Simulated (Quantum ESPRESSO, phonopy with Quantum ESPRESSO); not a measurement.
# MgS (Niningerite): two roads to the force constants, part 3 of 4

Aim: phonons of MgS (Niningerite) by perturbation theory and by displaced supercells.

Quantum ESPRESSO 7.5; DFT LDA, scalar-relativistic, plane waves, PseudoDojo norm-conserving pseudopotentials.

So far, highest frequency (cm⁻¹): step 7 (interpolated phonon bands) 402. The relaxed cell has a = 5.132 Å (conventional setting).

**8. Sums over the zone**

Sums over the zone need many more wavevectors than were solved, so the interpolation is sampled on a dense mesh.

matdyn.in

```
 &input
    asr='simple',
    flfrc='x.fc',
    dos=.true.,
    fldos='x.dos',
    nk1=15,
    nk2=15,
    nk3=15,
    deltaE=1.0,
 /
```

Launch:

```bash
$ matdyn.x -in matdyn.in > matdyn.out
```

Numbers of over 12 decimals in the logs are rounded to 6 here.

Output:

```text
[banner, memory and clock lines left out]
Program MATDYN v.7.5

 mass for atomic type   1 not given; uses mass from file x.fc
 mass for atomic type   2 not given; uses mass from file x.fc
```

Elapsed: 4.2 s, on 1 thread of Intel Xeon Platinum 8375C at 2.90GHz (Ice Lake), shared host.

Read from the output:

```yaml
share_of_modes_beyond_3i_cm_minus1_on_the_dense_interpolated_mesh: 0
zero_point_energy_per_atom: 42.56 meV
heat_capacity_at_300_k: 22.42 J/(mol atoms K)
vibrational_entropy_at_300_k: 25.30 J/(mol atoms K)
```

The phonon density of states has structure finer than the step of the table below, so its rows give means over 20 cm⁻¹, whole bins alone (the curve runs from 0 to 402 cm⁻¹). Peaks (cm⁻¹: height): total 158.0: 0.0356, 178.0: 0.0400, 210.0: 0.0307, 270.0: 0.0359, 294.0: 0.0668, 306.0: 0.0398; Mg 158.0: 0.0171, 174.0: 0.0199, 210.0: 0.0171, 252.0: 0.0165, 294.0: 0.0247, 306.0: 0.0214; S 158.0: 0.0185, 180.0: 0.0208, 210.0: 0.0136, 270.0: 0.0204, 294.0: 0.0421, 306.0: 0.0184.

Tetrahedra. Phonon density of states against wavenumber; means over each step; values in 1/cm⁻¹/cell:

```tsv
wavenumber (cm⁻¹)	total	Mg	S
20	4.8e-5	2.1e-5	2.8e-5
40	3.9e-4	1.6e-4	2.3e-4
60	0.00117	4.9e-4	6.8e-4
80	0.00243	1.0e-3	0.00143
100	0.00471	0.00191	0.00280
120	0.0118	0.00511	0.00666
140	0.0255	0.0120	0.0135
160	0.0275	0.0128	0.0146
180	0.0308	0.0145	0.0163
200	0.0205	0.0111	0.00942
220	0.0243	0.0122	0.0121
240	0.0199	0.0102	0.00976
260	0.0334	0.0154	0.0180
280	0.0302	0.0129	0.0173
300	0.0332	0.0148	0.0184
320	0.0103	0.00776	0.00259
340	0.00825	0.00659	0.00166
360	0.00829	0.00640	0.00189
380	0.00553	0.00368	0.00186
```

Harmonic thermodynamic functions per atom, summed over the density of states scaled to three modes an atom; melting is ignored. Thermodynamic functions:

```tsv
T (K)	F_vib (meV/atom)	S (J/mol-atom/K)	C_V (J/mol-atom/K)
0	42.56	0	0
50	42.46	0.918	2.984
100	40.88	5.626	11.4
200	29.16	16.69	19.8
300	7.19	25.3	22.42
400	-22.6	31.91	23.47
500	-58.52	37.21	23.98
600	-99.43	41.62	24.27
700	-144.6	45.37	24.45
800	-193.3	48.64	24.56
900	-245.3	51.54	24.64
1000	-300	54.14	24.7
```

At 300 K the heat capacity has reached 90 % of the Dulong-Petit value.

**9. Modes with the sum rule**

A rigid shift of the crystal must cost nothing, but grids and finite bases break this; the acoustic sum rule is imposed before the matrix is diagonalised again. With Born charges the intensities follow, and the static dielectric tensor.

dynmat.in

```
 &input
    fildyn='x.dyn1',
    asr='simple',
    fileig='dynmat.eig',
    lperm=.true.,
 /
```

Launch:

```bash
$ dynmat.x -in dynmat.in > dynmat.out
```

Output:

```text
[banner, memory and clock lines left out]
Program DYNMAT v.7.5

     Reading Dynamical Matrix from file x.dyn1
     ...Force constants read
     ...epsilon and Z* read
     A direction for q was not specified:TO-LO splitting will be absent

     Polarizability (A^3 units)
     multiply by 0.381906 for Clausius-Mossotti correction
        13.059143   -0.000000    0.000000
        -0.000000   13.059143    0.000000
         0.000000    0.000000   13.059143

     IR activities are in (D/A)^2/amu units

# mode   [cm-1]    [THz]      IR
    1      0.00    0.0000    0.0000
    2      0.00    0.0000    0.0000
    3      0.00    0.0000    0.0000
    4    250.96    7.5236    9.1517
    5    250.96    7.5236    9.1517
    6    250.96    7.5236    9.1517

Electronic dielectric permittivity tensor (relative, adimensional)
         5.855341   -0.000000    0.000000
        -0.000000    5.855341    0.000000
         0.000000    0.000000    5.855341

 ... with zone-center polar mode contributions
        15.024837    0.000000    0.000000
         0.000000   15.024837    0.000000
         0.000000    0.000000   15.024837
```

It took 0.58 s on 1 thread.

Numbers from this step:

* mean static dielectric constant: 15.02

Unit eigenvectors of the mass-weighted matrix after the sum rule; no LO-TO term. Modes at Γ, with each element's share of the kinetic energy:

```tsv
mode	frequency (cm⁻¹)	symmetry	Mg %	S %
1	0.0	acoustic	43	57
2	0.0	acoustic	43	57
3	0.0	acoustic	43	57
4	251.0	T1u	57	43
5	251.0	T1u	57	43
6	251.0	T1u	57	43
```

Displacements in mode 5 (251.0 cm⁻¹), the largest set to 1:
```
Mg1  0.00  0.00  1.00
S2   0.00  0.00 -0.76
```

Degenerate modes summed, no LO-TO term. Infrared lines, with heights relative to the strongest:

```tsv
position (cm⁻¹)	lines merged	label	IR intensity, relative
251	3	T1u	100
```

Static dielectric tensor (ions relaxed, fixed cell):

```
15.02  0.00  0.00
 0.00 15.02  0.00
 0.00  0.00 15.02
```

The rule moves no optical mode by more than 0.1 cm⁻¹.

**10. Sum rules set otherwise: a sum rule for molecules or wires on a crystal**

This rule also removes rotations, which suits molecules and not a crystal; it is tried to see the harm.

dynmat.in

```
 &input
    fildyn='x.dyn1',
    asr='zero-dim',
    fileig='dynmat.eig',
    lperm=.true.,
 /
```

Launch:

```bash
$ dynmat.x -in dynmat.in > dynmat.out
```

Output:

```text
[banner, memory and clock lines left out]
Program DYNMAT v.7.5

     Reading Dynamical Matrix from file x.dyn1
     ...Force constants read
     ...epsilon and Z* read
     Acoustic Sum Rule: || Z*(ASR) - Z*(orig)|| =    4.684603E+00
     Acoustic Sum Rule: ||dyn(ASR) - dyn(orig)||=    1.864113E-01
     A direction for q was not specified:TO-LO splitting will be absent

     Polarizability (A^3 units)
     multiply by 0.381906 for Clausius-Mossotti correction
        13.059143   -0.000000    0.000000
        -0.000000   13.059143    0.000000
         0.000000    0.000000   13.059143

     IR activities are in (D/A)^2/amu units

# mode   [cm-1]    [THz]      IR
    1     -0.00   -0.0000    0.0000
    2     -0.00   -0.0000    0.0000
    3     -0.00   -0.0000    0.0000
    4      0.00    0.0000    0.0000
    5      0.00    0.0000    0.0000
    6    250.97    7.5240    9.1517

Electronic dielectric permittivity tensor (relative, adimensional)
         5.855341   -0.000000    0.000000
        -0.000000    5.855341    0.000000
         0.000000    0.000000    5.855341

 ... with zone-center polar mode contributions
         8.911483   -3.056142   -3.056142
        -3.056142    8.911483    3.056142
        -3.056142    3.056142    8.911483
```

Run time: 0.58 s. Hardware: 1 thread.

The program raised no error, yet the settings are not those of a careful run.

The fault: a sum rule for molecules or wires on a crystal; 2 optical modes are projected out to zero frequency, as if they were rotations, and the static dielectric tensor is spoilt.

For a crystal the rule has to be 'simple' or 'crystal'.

Zone-centre frequencies as printed; negative means imaginary. Modes:

```tsv
mode	frequency (cm⁻¹)
1	0
2	0
3	0
4	0
5	0
6	251
```

**11. Sum rules set otherwise (asr crystal)**

The rule can be imposed in more than one way; the choices should agree where the raw error is small.

dynmat.in

```
 &input
    fildyn='x.dyn1',
    asr='crystal',
    fileig='dynmat.eig',
    lperm=.true.,
 /
```

Launch:

```bash
$ dynmat.x -in dynmat.in > dynmat.out
```

Output:

```text
[banners, grids, parts of the stress and lines that vanish by symmetry left out]
[banner, memory and clock lines left out]
Program DYNMAT v.7.5

     Reading Dynamical Matrix from file x.dyn1
     ...Force constants read
     ...epsilon and Z* read
     Acoustic Sum Rule: || Z*(ASR) - Z*(orig)|| =    1.010365E-01
     Acoustic Sum Rule: ||dyn(ASR) - dyn(orig)||=    6.571937E-05
     A direction for q was not specified:TO-LO splitting will be absent

     Polarizability (A^3 units)
     multiply by 0.381906 for Clausius-Mossotti correction
        13.059143   -0.000000    0.000000
        -0.000000   13.059143    0.000000
[...]
IR activities are in (D/A)^2/amu units

# mode   [cm-1]    [THz]      IR
    1     -0.00   -0.0000    0.0000
    2     -0.00   -0.0000    0.0000
    3      0.00    0.0000    0.0000
    4    250.97    7.5240    9.1517
    5    250.97    7.5240    9.1517
    6    250.97    7.5240    9.1517

Electronic dielectric permittivity tensor (relative, adimensional)
[...]
... with zone-center polar mode contributions
[...]
-0.000000   15.023768   -0.000000
         0.000000   -0.000000   15.023768
```

The job ended after 0.58 s (1 thread).

Zone-centre frequencies as printed; negative means imaginary. Modes:

```tsv
mode	frequency (cm⁻¹)
1	0
2	0
3	0
4	251
5	251
6	251
```

Against the first rule no mode moves by more than 0.1 cm⁻¹.

**12. The LO-TO splitting (1 0 0)**

A longitudinal polar mode sets up a macroscopic field that stiffens it; the term hangs on the direction from which q goes to zero.

dynmat.in

```
 &input
    fildyn='x.dyn1',
    asr='simple',
    fileig='dynmat.eig',
    q(1)=1.0,
    q(2)=0.0,
    q(3)=0.0,
 /
```

Launch:

```bash
$ dynmat.x -in dynmat.in > dynmat.out
```

Output:

```text
[banner, memory and clock lines left out]
Program DYNMAT v.7.5

     Reading Dynamical Matrix from file x.dyn1
     ...Force constants read
     ...epsilon and Z* read

     Polarizability (A^3 units)
     multiply by 0.381906 for Clausius-Mossotti correction
        13.059143   -0.000000    0.000000
        -0.000000   13.059143    0.000000
         0.000000    0.000000   13.059143

     IR activities are in (D/A)^2/amu units

# mode   [cm-1]    [THz]      IR
    1     -0.00   -0.0000    0.0000
    2      0.00    0.0000    0.0000
    3      0.00    0.0000    0.0000
    4    250.96    7.5236    9.1517
    5    250.96    7.5236    9.1517
    6    402.01   12.0518    9.1517
```

Wall time 0.58 s (1 thread).

Numbers from this step:

```yaml
highest_mode_moved_by_the_lo_to_term: 402.0 cm⁻¹
```

Zone-centre frequencies as printed; negative means imaginary. Modes:

```tsv
mode	frequency (cm⁻¹)
1	0
2	0
3	0
4	251
5	251
6	402
```

The field moves one mode, from 251 to 402 cm⁻¹; the others stay.

**13. The dispersion under another sum rule (asr all)**

The sum rule corrects the force constants themselves, so it can shift branches at any wavevector, low ones most.

matdyn.in

```
 &input
    asr='all',
    flfrc='x.fc',
    flfrq='x.freq',
    flvec='x.modes',
    q_in_band_form=.true.,
    q_in_cryst_coord=.true.,
 /
8
  0.0000000   0.0000000   0.0000000   8  ! GAMMA
 -0.0000000   0.5000000   0.5000000   8  ! X
 -0.0000000   0.6250000   0.3750000   1  ! U
 -0.3750000   0.3750000   0.0000000   8  ! K
  0.0000000   0.0000000   0.0000000   8  ! GAMMA
 -0.0000000   0.5000000   0.0000000   8  ! L
 -0.2500000   0.5000000   0.2500000   8  ! W
 -0.0000000   0.5000000   0.5000000   1  ! X
```

Launch:

```bash
$ matdyn.x -in matdyn.in > matdyn.out
```

Output:

```text
[banner, memory and clock lines left out]
Program MATDYN v.7.5

 mass for atomic type   1 not given; uses mass from file x.fc
 mass for atomic type   2 not given; uses mass from file x.fc

     WARNING: To use asr = 'all' for infrared-active solids, i.e., solids with nonzero
     Born effective charge, one must set read_lr = .true. in the matdyn.x input. Also,
     the flfrc file must have been constructed with write_lr = .true. in the q2r.x input.
     If the system is infrared inactive and you have nonzero Born effective charge due to
     numerical noise, you can ignore this warning.

 Norm of the difference between old and new effective charges:    1.5373e-16

 Huang before:    1   1   1   2,   residual stress:  -0.000000
 Huang before:    1   1   1   3,   residual stress:  -0.000000
 Huang before:    1   1   2   2,   residual stress:   0.000000
 Huang before:    1   1   2   3,   residual stress:   0.000000
 Huang before:    1   1   3   3,   residual stress:   0.000000
 Huang before:    1   2   1   3,   residual stress:  -0.000000
 Huang before:    1   2   2   2,   residual stress:   0.000000
 Huang before:    1   2   2   3,   residual stress:  -0.000000
 Huang before:    1   2   3   3,   residual stress:   0.000000
 Huang before:    1   3   2   2,   residual stress:   0.000000
 Huang before:    1   3   2   3,   residual stress:  -0.000000
 Huang before:    1   3   3   3,   residual stress:  -0.000000
 Huang before:    2   2   2   3,   residual stress:   0.000000
 Huang before:    2   2   3   3,   residual stress:   0.000000
 Huang before:    2   3   3   3,   residual stress:  -0.000000

 Norm of the difference between old and new force-constants:   2.32353e-05

   You are using asr="all", please consider citing C. Lin, S. Ponc\'e and N. Marzari, npj Comput Mater 8, 236 (2022).
```

Wall time 0.6 s (1 thread).

At the labelled points the branches move by no more than 0.2 cm⁻¹. The log warns that this rule wants the long-range part of the force constants stored apart (write_lr, read_lr) in a polar crystal, which was not done.

**14. Displaced cells**

Forces on all atoms of a supercell with one atom moved give a row of the force constants; symmetry keeps the number of cells small.

phonopy's generate_displacements, with the cell and distance of the script printed below, gave the displaced supercells; each was written as a pw.x input.

disp-001.in

```
 &control
    calculation='scf',
    prefix='x',
    outdir='./tmp',
    pseudo_dir='./pseudo',
    tprnfor=.true.,
 /
 &system
    ibrav=0,
    nat=16,
    ntyp=2,
    ecutwfc=84.0,
    occupations='fixed',
    nbnd=66,
 /
 &electrons
    conv_thr=1.0d-10,
    mixing_beta=0.7,
    electron_maxstep=100,
 /
ATOMIC_SPECIES
 Mg     24.3050  Mg.upf
 S      32.0600  S.upf
CELL_PARAMETERS angstrom
    -5.132412900    0.000000000    5.132412900
     0.000000000    5.132412900    5.132412900
    -5.132412900    5.132412900    0.000000000
ATOMIC_POSITIONS crystal
 Mg     0.002755456   0.000000000   0.000000000
 Mg     0.500000000   0.000000000   0.000000000
 Mg     0.000000000   0.500000000   0.000000000
 Mg     0.500000000   0.500000000   0.000000000
 Mg     0.000000000   0.000000000   0.500000000
 Mg     0.500000000   0.000000000   0.500000000
 Mg     0.000000000   0.500000000   0.500000000
 Mg     0.500000000   0.500000000   0.500000000
 S      0.250000000   0.250000000   0.250000000
 S      0.750000000   0.250000000   0.250000000
 S      0.250000000   0.750000000   0.250000000
 S      0.750000000   0.750000000   0.250000000
 S      0.250000000   0.250000000   0.750000000
 S      0.750000000   0.250000000   0.750000000
 S      0.250000000   0.750000000   0.750000000
 S      0.750000000   0.750000000   0.750000000
K_POINTS automatic
 3 3 3 0 0 0
```

Launch:

```bash
$ OMP_NUM_THREADS=1 pw.x -in disp-001.in > disp-001.out
```

Output:

```text
[banners, grids, parts of the stress and lines that vanish by symmetry left out]
[banner, memory and clock lines left out]
Program PWSCF v.7.5

[...]
kinetic-energy cutoff     =      84.0000  Ry
     charge density cutoff     =     336.0000  Ry
     scf convergence threshold =      1.0E-10
[...]
Exchange-correlation= SLA  PW   NOGX NOGC
                           (   1   4   0   0   0   0   0)
[...]
4 Sym. Ops. (no inversion) found
[...]
number of k points=     8
[...]
End of self-consistent calculation
[...]
highest occupied, lowest unoccupied level (ev):     6.6570    9.3008
!    total energy              =   -1127.18886304 Ry
[...]
convergence has been achieved in  11 iterations
[...]
atom    1 type  1   force =     0.00288909   -0.00000000   -0.00288909
     atom    2 type  1   force =    -0.00085147    0.00000000    0.00085147
     atom    3 type  1   force =     0.00003097    0.00074672    0.00010463
     atom    4 type  1   force =    -0.00010463   -0.00074672   -0.00003097
     atom    5 type  1   force =    -0.00010463    0.00074672   -0.00003097
     atom    6 type  1   force =     0.00003097   -0.00074672    0.00010463
     atom    7 type  1   force =     0.00064209   -0.00000000   -0.00064209
     atom    8 type  1   force =    -0.00076956   -0.00000000    0.00076956
     atom    9 type  2   force =     0.00000367    0.00000031   -0.00000367
     atom   10 type  2   force =    -0.00001564   -0.00000760    0.00001564
     atom   11 type  2   force =    -0.00089635    0.00000000    0.00001225
     atom   12 type  2   force =    -0.00001853    0.00000000    0.00081177
     atom   13 type  2   force =    -0.00001225    0.00000000    0.00089635
     atom   14 type  2   force =    -0.00081177    0.00000000    0.00001853
     atom   15 type  2   force =    -0.00001564    0.00000760    0.00001564
     atom   16 type  2   force =     0.00000367   -0.00000031   -0.00000367
     Total force =     0.005036     Total SCF correction =     0.000008

     XML data file, charge density, pseudopotentials, collected wavefunctions
```

Run time: 4.3 min. Hardware: 1 thread.

Numbers from this step:

```yaml
gap_on_the_k_mesh: 2.644 eV
```

**15. Displaced cells**

disp-002.in, as its differences from disp-001.in of step 14:

```diff
@@ -28,3 +28,3 @@
 ATOMIC_POSITIONS crystal
- Mg     0.002755456   0.000000000   0.000000000
+ Mg     0.000000000   0.000000000   0.000000000
  Mg     0.500000000   0.000000000   0.000000000
@@ -36,3 +36,3 @@
  Mg     0.500000000   0.500000000   0.500000000
- S      0.250000000   0.250000000   0.250000000
+ S      0.252755456   0.250000000   0.250000000
  S      0.750000000   0.250000000   0.250000000
```

Launch:

```bash
$ OMP_NUM_THREADS=1 pw.x -in disp-002.in > disp-002.out
```

Output:

```text
[banners, grids, parts of the stress and lines that vanish by symmetry left out]
[banner, memory and clock lines left out]
Program PWSCF v.7.5

[...]
kinetic-energy cutoff     =      84.0000  Ry
     charge density cutoff     =     336.0000  Ry
     scf convergence threshold =      1.0E-10
[...]
Exchange-correlation= SLA  PW   NOGX NOGC
                           (   1   4   0   0   0   0   0)
[...]
4 Sym. Ops. (no inversion) found ( 2 have fractional translation)
[...]
number of k points=     8
[...]
End of self-consistent calculation
[...]
highest occupied, lowest unoccupied level (ev):     6.6564    9.3009
!    total energy              =   -1127.18884999 Ry
[...]
convergence has been achieved in  12 iterations
[...]
atom    1 type  1   force =     0.00000367    0.00000341   -0.00000367
     atom    2 type  1   force =    -0.00001540    0.00000537    0.00001540
     atom    3 type  1   force =    -0.00080884    0.00000000    0.00001631
     atom    4 type  1   force =    -0.00001352   -0.00000000    0.00089979
     atom    5 type  1   force =    -0.00001631   -0.00000000    0.00080884
     atom    6 type  1   force =    -0.00089979   -0.00000000    0.00001352
     atom    7 type  1   force =    -0.00001540   -0.00000537    0.00001540
     atom    8 type  1   force =     0.00000367   -0.00000341   -0.00000367
     atom    9 type  2   force =     0.00338684   -0.00000000   -0.00338684
     atom   10 type  2   force =    -0.00102572   -0.00000000    0.00102572
     atom   11 type  2   force =     0.00004366    0.00060062    0.00042481
     atom   12 type  2   force =    -0.00042481   -0.00060062   -0.00004366
     atom   13 type  2   force =    -0.00042481    0.00060062   -0.00004366
     atom   14 type  2   force =     0.00004366   -0.00060062    0.00042481
     atom   15 type  2   force =     0.00017580    0.00000000   -0.00017580
     atom   16 type  2   force =    -0.00001269   -0.00000000    0.00001269
     Total force =     0.005496     Total SCF correction =     0.000016

     XML data file, charge density, pseudopotentials, collected wavefunctions
```

It took 4.9 min on 1 thread.

This step gave:

```
gap on the k-mesh : 2.645 eV
```

[end of part 3 of 4]

[Host names and launcher messages were left out of these logs when they were recorded.]

[Logs are printed without paths, hosts, clocks, repeated set-up lines and the standing remarks that a program may print on its own settings, such as how far it seeks lower states.]

[Hosts, paths, dates, database ids (printed as entryN), source tags and the programs' standing remarks are cut or masked in the printed files.]
